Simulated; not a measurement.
## BaBr2 (Pnma): V_Br (site 1), q = +1

How does the lattice of BaBr2 (Pnma) respond to V_Br (site 1) at charge +1, and which states lie at the filling edge? The model is a cell of 72 host atoms with 1 Br taken out.

Main program and level: unnamed code; plane-wave PAW DFT, PBEsol and r2SCAN; relaxation and single points of a defect supercell at fixed charge in a uniform background.

## Step 1: The structure

The cell holds 71 atoms: 24 Ba and 47 Br. Cell: a = 16.302 Å, b = 14.718 Å, c = 9.828 Å, α = 90.0°, β = 90.0°, γ = 90.0°. It derives from BaBr2 (space group Pnma). Nearest the centre at fractional (0.571, 0.417, 0.570): Ba49 at 3.18 Å, Ba40 at 3.20 Å, Ba52 at 3.20 Å, Ba15 at 3.26 Å, Br11 at 3.65 Å, Br23 at 3.65 Å, Br56 at 3.76 Å, Br44 at 3.76 Å. The cell carries charge +1.

Structure file:

```xyz
71
Lattice="16.3018 0.0000 0.0000 0.0000 14.7176 0.0000 0.0000 0.0000 9.8277" Properties=species:S:1:pos:R:3 pbc="T T T"
Ba    2.0172    1.2265    8.6719
Ba    6.1337    3.6794    1.1558
Ba    6.0927    1.2265    6.0697
Ba    2.0582    3.6794    3.7580
Br    0.2272    1.2265    1.6626
Br    7.9237    3.6794    8.1651
Br    4.3027    1.2265    3.2512
Br    3.8482    3.6794    6.5765
Br    2.9101    3.6794    0.6902
Br    5.2408    1.2265    9.1375
Br    6.9855    3.6794    4.2237
Br    1.1654    1.2265    5.6041
Ba    2.0172    6.1323    8.6719
Ba    6.1337    8.5853    1.1558
Ba    6.0927    6.1323    6.0697
Ba    2.0582    8.5853    3.7580
Br    0.2272    6.1323    1.6626
Br    7.9237    8.5853    8.1651
Br    4.3027    6.1323    3.2512
Br    3.8482    8.5853    6.5765
Br    2.9101    8.5853    0.6902
Br    5.2408    6.1323    9.1375
Br    6.9855    8.5853    4.2237
Br    1.1654    6.1323    5.6041
Ba    2.0172   11.0382    8.6719
Ba    6.1337   13.4911    1.1558
Ba    6.0927   11.0382    6.0697
Ba    2.0582   13.4911    3.7580
Br    0.2272   11.0382    1.6626
Br    7.9237   13.4911    8.1651
Br    4.3027   11.0382    3.2512
Br    3.8482   13.4911    6.5765
Br    2.9101   13.4911    0.6902
Br    5.2408   11.0382    9.1375
Br    6.9855   13.4911    4.2237
Br    1.1654   11.0382    5.6041
Ba   10.1681    1.2265    8.6719
Ba   14.2845    3.6794    1.1558
Ba   14.2435    1.2265    6.0697
Ba   10.2091    3.6794    3.7580
Br    8.3781    1.2265    1.6626
Br   16.0745    3.6794    8.1651
Br   12.4535    1.2265    3.2512
Br   11.9991    3.6794    6.5765
Br   11.0609    3.6794    0.6902
Br   13.3917    1.2265    9.1375
Br   15.1364    3.6794    4.2237
Br    9.3163    1.2265    5.6041
Ba   10.1681    6.1323    8.6719
Ba   14.2845    8.5853    1.1558
Ba   14.2435    6.1323    6.0697
Ba   10.2091    8.5853    3.7580
Br    8.3781    6.1323    1.6626
Br   16.0745    8.5853    8.1651
Br   12.4535    6.1323    3.2512
Br   11.9991    8.5853    6.5765
Br   11.0609    8.5853    0.6902
Br   13.3917    6.1323    9.1375
Br   15.1364    8.5853    4.2237
Ba   10.1681   11.0382    8.6719
Ba   14.2845   13.4911    1.1558
Ba   14.2435   11.0382    6.0697
Ba   10.2091   13.4911    3.7580
Br    8.3781   11.0382    1.6626
Br   16.0745   13.4911    8.1651
Br   12.4535   11.0382    3.2512
Br   11.9991   13.4911    6.5765
Br   11.0609   13.4911    0.6902
Br   13.3917   11.0382    9.1375
Br   15.1364   13.4911    4.2237
Br    9.3163   11.0382    5.6041
```

Screening for the image-charge correction: ε∞ = (3.83, 3.85, 3.88), ε0 = (11.30, 10.17, 11.19), from a response run on this crystal (DFPT, PBEsol) at that run's own cell.

The cell's shortest repeat is 9.8 Å.

## Step 2: Relaxing the atoms, PBEsol

Each atom starts 0.05 Å or so off its site in a random direction: a symmetric start keeps its symmetry, and would miss off-centre moves and Jahn–Teller distortions. Forces are taken at one point at (¼, ¼, ¼). The cell holds 1 electron fewer than the neutral one, with a uniform background that keeps it neutral on the whole.

File qp1.relax/input.yaml:

```yaml
crystal:
  lattice:
    - [8.1508802, 0.0, 0.0]
    - [0.0, 4.90586537, 0.0]
    - [0.0, 0.0, 9.8277446]
  atoms:
    - { symbol: Ba, position: [0.24748418, 0.25, 0.88239027] }
    - { symbol: Ba, position: [0.75251582, 0.75, 0.11760973] }
    - { symbol: Ba, position: [0.74748418, 0.25, 0.61760973] }
    - { symbol: Ba, position: [0.25251582, 0.75, 0.38239027] }
    - { symbol: Br, position: [0.02787749, 0.25, 0.16917777] }
    - { symbol: Br, position: [0.97212251, 0.75, 0.83082223] }
    - { symbol: Br, position: [0.52787749, 0.25, 0.33082223] }
    - { symbol: Br, position: [0.47212251, 0.75, 0.66917777] }
    - { symbol: Br, position: [0.35702433, 0.75, 0.07022943] }
    - { symbol: Br, position: [0.64297567, 0.25, 0.92977057] }
    - { symbol: Br, position: [0.85702433, 0.75, 0.42977057] }
    - { symbol: Br, position: [0.14297567, 0.25, 0.57022943] }
  supercell: [2, 3, 1]
  defects: [{ vacancy: 59 }]
total_charge: 1
basis:
  ecutwfc: 420
  xc_grid: 2
hamiltonian:
  xc: pbesol
  pseudopotentials: { kind: paw, paw: { folder: soft_1 }, xc_functional: pbe }
kpoints:
  mp_grid: { grid: [1, 1, 1], shift: [0.25, 0.25, 0.25] }
scf:
  occupations: { method: fixed }
  max_iter: 60
output:
  forces: true
  charged_corrections: { epsilon: [3.83, 3.85, 3.88], static_epsilon: [11.3, 10.17, 11.19] }
relax:
  f_tol: 0.02
  max_steps: 80
  random_displacement: { amplitude: 0.05, seed: 1933 }
checkpoint:
  write: "../qp1.relax.run"
  compress: false
  write_wavefunctions: true
  write_every: 100000
```

Run with:

```bash
> dft run input.yaml --threads 8 --pin off --max-ram 15073MiB --backend cpu --events-out ev --progress --plain --runs-dir out
```

Numbers of over 12 decimals in the logs are rounded to 6 here.

Log:

```text
[... repeated set-up lines and file paths are left out, and long positions are rounded to six places ...]
Engine: dft, aarch64-unknown-linux-gnu
Pseudopotentials: kind: paw
Pseudopotential: Ba, paw, valence charge 10, recommended cutoff 420 eV (normal), soft_1/Ba.paw
Pseudopotential: Br, paw, valence charge 7, recommended cutoff 420 eV (normal), soft_1/Br.paw
Functional definition: PBEsol
  exchange = pbesol_x
  correlation = pbesol_c
Crystal: 71 atoms, lattice volume = 2357.899 Å³
Basis set: ecut = 420 eV, 46151 PW (Γ), exchange–correlation on 240×200×144 points (8 copies of the dense FFT grid, shifted against one another)
Bands: 355, of which v1, the nominal top of the filled ones, is band 284 counted from 1 (283 counted from 0)
Symmetry: 1 space group operations
k-points: 1
Non-local potential: Ba, projectors of the file, l = 0: 3, l = 1: 2, l = 2: 2, l = 3: 2
Non-local potential: Br, projectors of the file, l = 0: 2, l = 1: 2, l = 2: 2
PAW form: soft (Blöchl's): semilocal exchange-correlation on the pseudo side does not see the compensation charge
PAW frozen core: Ba, regenerated for the run's functional, and the local potential with it (the file was generated under x = pbe(κ = 0.804, μ = 0.219515), c = pbe(β = 0.066725))
PAW frozen core: Br, regenerated for the run's functional, and the local potential with it (the file was generated under x = pbe(κ = 0.804, μ = 0.219515), c = pbe(β = 0.066725))
PAW one-centre angular grid: Ba, 194 points (default); XC on 64 Gauss nodes
PAW one-centre angular grid: Br, 110 points (default); XC on 64 Gauss nodes
Initial density: superposition of atomic densities (chi_scale 0.1, normalization cell, long waves kept (reshape's long-wave potential 0.25 eV rms))
Initial wavefunctions: pseudopotential atomic-orbital guess
Functional: x = pbesol(κ = 0.804, μ = 0.123457), c = pbesol(β = 0.046)
SCF iter   1: F=—  HF=-269516.110587 eV  |F-HF|=—  |Δ(HF+E_count)|=         —  Δρ=3.49e-2  dr2=7.76e1  ethr=3.10e-3  ⟨swp⟩=6.0  Hψ=1249  notcnv=0  defer=68
preconditioner: auto → Resta (q_TF=auto, 2.152 Å⁻¹)  ε∞=3.5  [insulator: Δε(μ)=1.906 eV  Ē_g=11.127 eV  n_scr=402 (ndim 8)  ℏωp=17.4 eV  f_vac=0.000  ε∞_Penn≈3.5]
SCF iter   2: F=—  HF=-269491.414873 eV  |F-HF|=—  |Δ(HF+E_count)|=    2.47e1  Δρ=1.32e-2  dr2=1.19e1  ethr=3.10e-3  ⟨swp⟩=4.0  Hψ=605  notcnv=0  defer=68
SCF iter   3: F=—  HF=-269486.739719 eV  |F-HF|=—  |Δ(HF+E_count)|=    4.68e0  Δρ=4.59e-3  dr2=1.09e0  ethr=2.10e-3  ⟨swp⟩=3.0  Hψ=510  notcnv=0  defer=68
SCF iter   4: F=—  HF=-269486.524549 eV  |F-HF|=—  |Δ(HF+E_count)|=   2.15e-1  Δρ=9.77e-4  dr2=3.90e-2  ethr=1.93e-4  ⟨swp⟩=4.0  Hψ=596  notcnv=0  defer=69
SCF iter   5: F=—  HF=-269486.544382 eV  |F-HF|=—  |Δ(HF+E_count)|=   1.98e-2  Δρ=2.67e-4  dr2=3.83e-3  ethr=6.87e-6  ⟨swp⟩=4.0  Hψ=514  notcnv=0  defer=69
SCF iter   6: F=—  HF=-269486.548078 eV  |F-HF|=—  |Δ(HF+E_count)|=   3.70e-3  Δρ=8.08e-5  dr2=4.50e-4  ethr=6.74e-7  ⟨swp⟩=4.0  Hψ=619  notcnv=0  defer=69
SCF iter   7: F=—  HF=-269486.548953 eV  |F-HF|=—  |Δ(HF+E_count)|=   8.75e-4  Δρ=2.42e-5  dr2=4.40e-5  ethr=7.93e-8  ⟨swp⟩=3.0  Hψ=505  notcnv=0  defer=69
SCF iter   8: F=—  HF=-269486.549108 eV  |F-HF|=—  |Δ(HF+E_count)|=   1.54e-4  Δρ=8.29e-6  dr2=3.94e-6  ethr=1.76e-9  ⟨swp⟩=5.0  Hψ=1190  notcnv=0
SCF iter   9: F=-269486.549120 eV  HF=-269486.549119 eV  |F-HF|=6.64e-7  |Δ(HF+E_count)|=   1.16e-5  Δρ=2.90e-6  dr2=4.05e-7  ethr=6.93e-10  ⟨swp⟩=2.0  Hψ=913  notcnv=0
SCF 1 converged in 9 iterations: F = -269486.549120 eV  dr2 = 4.05e-7
  greatest PAW one-centre occupation: 0.955 electrons in one spin orbital (limit 2), on the Ba atom at site 26 (counted from 0), in its partial waves of l = 0
relax step   1: F+E_penalty+E_count = -269486.54911999 eV  Δ(F+E_penalty+E_count) = +0.000e0 eV  max|allowed force component| = 6.314e-1 eV/Å  Δτ_max = 0.0000 Å  (9 SCF iters, dr2 threshold 1.00e-5 eV, accepted)
[... the SCF cycles and remarks between the steps are left out from here to the last step ...]
relax step   2: F+E_penalty+E_count = -269487.21322675 eV  Δ(F+E_penalty+E_count) = -6.641e-1 eV  max|allowed force component| = 2.247e-1 eV/Å  Δτ_max = 0.1975 Å  (6 SCF iters, dr2 threshold 2.49e-5 eV, accepted)
relax step   3: F+E_penalty+E_count = -269487.39104416 eV  Δ(F+E_penalty+E_count) = -1.778e-1 eV  max|allowed force component| = 3.290e-2 eV/Å  Δτ_max = 0.1625 Å  (6 SCF iters, dr2 threshold 3.16e-6 eV, accepted)
relax step   4: F+E_penalty+E_count = -269487.38769750 eV  Δ(F+E_penalty+E_count) = +3.347e-3 eV  max|allowed force component| = 9.006e-2 eV/Å  Δτ_max = 0.0827 Å  (7 SCF iters, rejected (line search))
SCF iter   1: F=—  HF=-269487.411464 eV  |F-HF|=—  |Δ(HF+E_count)|=         —  Δρ=8.85e-4  dr2=3.95e-2  ethr=6.48e-5  ⟨swp⟩=6.0  Hψ=634  notcnv=0  defer=69
SCF iter   2: F=—  HF=-269487.402245 eV  |F-HF|=—  |Δ(HF+E_count)|=   9.22e-3  Δρ=4.14e-4  dr2=7.27e-3  ethr=6.96e-6  ⟨swp⟩=3.0  Hψ=592  notcnv=0  defer=69
SCF iter   3: F=—  HF=-269487.400519 eV  |F-HF|=—  |Δ(HF+E_count)|=   1.73e-3  Δρ=9.17e-5  dr2=2.37e-4  ethr=1.28e-6  ⟨swp⟩=2.0  Hψ=504  notcnv=0  defer=69
SCF iter   4: F=—  HF=-269487.400540 eV  |F-HF|=—  |Δ(HF+E_count)|=   2.12e-5  Δρ=1.60e-5  dr2=1.30e-5  ethr=4.17e-8  ⟨swp⟩=2.0  Hψ=557  notcnv=0  defer=66
SCF iter   5: F=—  HF=-269487.399875 eV  |F-HF|=—  |Δ(HF+E_count)|=   6.65e-4  Δρ=4.50e-6  dr2=1.02e-6  ethr=2.29e-9  ⟨swp⟩=2.0  Hψ=502  notcnv=0  defer=66
SCF iter   6: F=—  HF=-269487.399877 eV  |F-HF|=—  |Δ(HF+E_count)|=   2.03e-6  Δρ=1.30e-6  dr2=1.30e-7  ethr=1.76e-11  ⟨swp⟩=4.0  Hψ=1186  notcnv=0
SCF iter   7: F=-269487.399878 eV  HF=-269487.399878 eV  |F-HF|=5.42e-8  |Δ(HF+E_count)|=   3.43e-7  Δρ=4.69e-7  dr2=1.71e-8  ethr=1.76e-11  ⟨swp⟩=4.0  Hψ=930  notcnv=0
SCF 5 converged in 7 iterations: F = -269487.399878 eV  dr2 = 1.71e-8
relax step   5: F+E_penalty+E_count = -269487.39987789 eV  Δ(F+E_penalty+E_count) = -8.834e-3 eV  max|allowed force component| = 4.894e-3 eV/Å  Δτ_max = 0.0370 Å  (7 SCF iters, accepted)
NSCF: frozen V_eff on 1 k-points
the band table was solved once a step of the walk had ended and its energy, with any forces and stress, was formed, with the checks that follow a solve (1709 applications of the Hamiltonian). They found nothing against the state; [...]
SCF converged after 7 iterations
Free energy (F): -269487.399878 eV
Harris-Foulkes:  -269487.399878 eV  (|F-HF|=5.42e-8)
Internal energy: -269487.399878 eV  (E = F + TS)
E sigma→0 (E₀):  -269487.399878 eV
Fermi energy:    4.297223 eV
--- Per-component energies (eV) ---
  E_band       = -1888.140754
  E_kinetic    = 10027.281983
  E_local      = -16051.071103  (includes V_loc(G=0)·N_el)
  E_nonlocal   = 4699.495601
  E_hartree    = 4472.156511
  E_xc         = -13899.579842
  E_vxc        = -8229.288732  (∫ρ·V_xc dr)
  E_paw        = -229283.927837  (= ΣΔE_a)
  E_vpaw       = -1278.869563  (= ΣTr[D̂ρ^β])
  E_aug_tail   = -0.000117  (compensation charges beyond the density's cutoff)
  E_ewald      = -29459.726307
  E_core_change = 7.971233  (= ΣΔE_core)
  E_smearing   = -0.000000  (= −TS)
  E_closure    = -0.000000  (closes the sum)
  E_deformation_potential = 12.658278  (in the stress; not in F)
  Σ components = -269487.399878   (vs F -269487.399878, Δ=0.00e0)
--- Forces (eV/Å), atoms counted from 1 ---
  atom   1  Ba     0.00321372     0.00325881     0.00086891
  atom   2  Ba    -0.00180616    -0.00158769     0.00172144
  [... 3 atoms left out ...]
  atom   6  Br    -0.00188470     0.00303575     0.00062421
  [... 4 atoms left out ...]
  atom  11  Br     0.00124291     0.00237158     0.00104340
  [... 3 atoms left out ...]
  atom  15  Ba    -0.00142847    -0.00139477     0.00208776
  [... 2 atoms left out ...]
  atom  18  Br    -0.00149321    -0.00045869     0.00088188
  [... 4 atoms left out ...]
  atom  23  Br     0.00238284    -0.00168153     0.00049563
  [... 16 atoms left out ...]
  atom  40  Ba     0.00416563    -0.00288859     0.00114214
  [... 3 atoms left out ...]
  atom  44  Br    -0.00354190     0.00318919     0.00113046
  [... 4 atoms left out ...]
  atom  49  Ba    -0.00251590    -0.00087604    -0.00187953
  [... 2 atoms left out ...]
  atom  52  Ba     0.00418509     0.00014034     0.00057781
  [... 3 atoms left out ...]
  atom  56  Br    -0.00177013     0.00055490     0.00240983
  [... 15 atoms left out ...]
  max |Σ_I F_I| component: 1.05e-5 eV/Å
--- Charged-cell corrections in eV (Makov–Payne, q = +1.000 e, ε = [11.300, 10.170, 11.190]) ---
  F (periodic)     = -269487.399878  (uncorrected; the corrections below are reported, never added to it)
  E_corr1          = +0.129726  (monopole, q²α_M/2ε̄L, of the cell on which ε is isotropic)
  F Makov-Payne    = -269487.270152  (F + E_corr1; no measured alignment; for a localised charge, not one spread in a band: unchecked)
  no potential alignment in this run, which stands beside a crystal: run the host's input off dft write-host-input, and read the two finished runs by dft place-levels (neither reads a slab, a wire or a sheet, whose cell leaves a vacuum)
--- Band table (eV) ---
  k-point 0: bands = ["-21.4435", "-21.4415", "-21.4066", "-21.3842", [... 347 left out ...] "10.5832", "10.6123", "10.6242", "10.6514"]
--- Relaxed structure (5 steps of the walk, 4 accepted, 0 SCFs on fresh bases) ---
  F+E_penalty+E_count = -269487.39987789 eV   max|allowed force component| = 4.894e-3 eV/Å
  atoms:
    - { symbol: Ba, position: [0.126610, 0.082278, 0.879386] }
    - { symbol: Ba, position: [0.374614, 0.251559, 0.128076] }
    [... 3 atoms left out ...]
    - { symbol: Br, position: [0.486925, 0.261885, 0.825151] }
    [... 4 atoms left out ...]
    - { symbol: Br, position: [0.437525, 0.263950, 0.442438] }
    [... 3 atoms left out ...]
    - { symbol: Ba, position: [0.361683, 0.416577, 0.633288] }
    [... 2 atoms left out ...]
    - { symbol: Br, position: [0.486804, 0.571127, 0.825227] }
    [... 4 atoms left out ...]
    - { symbol: Br, position: [0.437378, 0.569228, 0.442351] }
    [... 16 atoms left out ...]
    - { symbol: Ba, position: [0.628356, 0.243384, 0.370817] }
    [... 3 atoms left out ...]
    - { symbol: Br, position: [0.723008, 0.263497, 0.667364] }
    [... 4 atoms left out ...]
    - { symbol: Ba, position: [0.628076, 0.416559, 0.885610] }
    [... 2 atoms left out ...]
    - { symbol: Ba, position: [0.628213, 0.589897, 0.370948] }
    [... 3 atoms left out ...]
    - { symbol: Br, position: [0.722610, 0.569051, 0.667379] }
    [... 15 atoms left out ...]
```

Elapsed: 3.9 min, on 8 threads of Arm Neoverse N1, shared host; peak memory 4.4 GiB; 27 min of CPU time.

Step by step:

```
step  energy less that of the first step (eV)  largest force component (eV/Å)
   1                                   0.0000                          0.6314
   2                                  -0.6641                          0.2247
   3                                  -0.8419                          0.0329
   4                                  -0.8386                          0.0901
   5                                  -0.8508                          0.0049
```

Relaxation step 4 was tried and not accepted.

The atoms that moved most (Å, from the sites as typed, ahead of the random displacement, the mean shift of all atoms taken out):

```
atom      dx      dy      dz  length
Br56  -0.219  -0.209  -0.013   0.303
Br44  -0.213   0.200  -0.013   0.292
Br11   0.147   0.207   0.129   0.285
Br23   0.145  -0.206   0.128   0.283
Ba15  -0.196   0.000   0.159   0.253
Br55  -0.181   0.002   0.107   0.210
Br18   0.012  -0.178  -0.050   0.186
 Br6   0.014   0.176  -0.051   0.184
```

The largest force component ends at 0.0049 eV/Å, within the tolerance of 0.02 eV/Å. The energy fell by 0.85 eV, counted from the randomly displaced start.

Neighbours of the ideal centre at the end:

```
atom  distance (Å)
Ba49         3.234
Ba52         3.345
Ba40         3.347
Br11         3.376
Br23         3.376
Br56         3.466
Ba15         3.476
Br44         3.478
```

(Part 1 of 2 ends here.)

[Logs are printed without paths, hosts, clocks, repeated set-up lines and the standing remarks that a program may print on its own settings, such as how far it seeks lower states.]

[Hosts, paths, dates, database ids (printed as entryN), source tags and the programs' standing remarks are cut or masked in the printed files.]

[A defect's name tells the site on which it was built; relaxed atoms can leave that site.]

[For some hosts the program warned that the k-mesh of the response run may be too coarse for force constants and the static dielectric constant; such warnings are not shown here.]
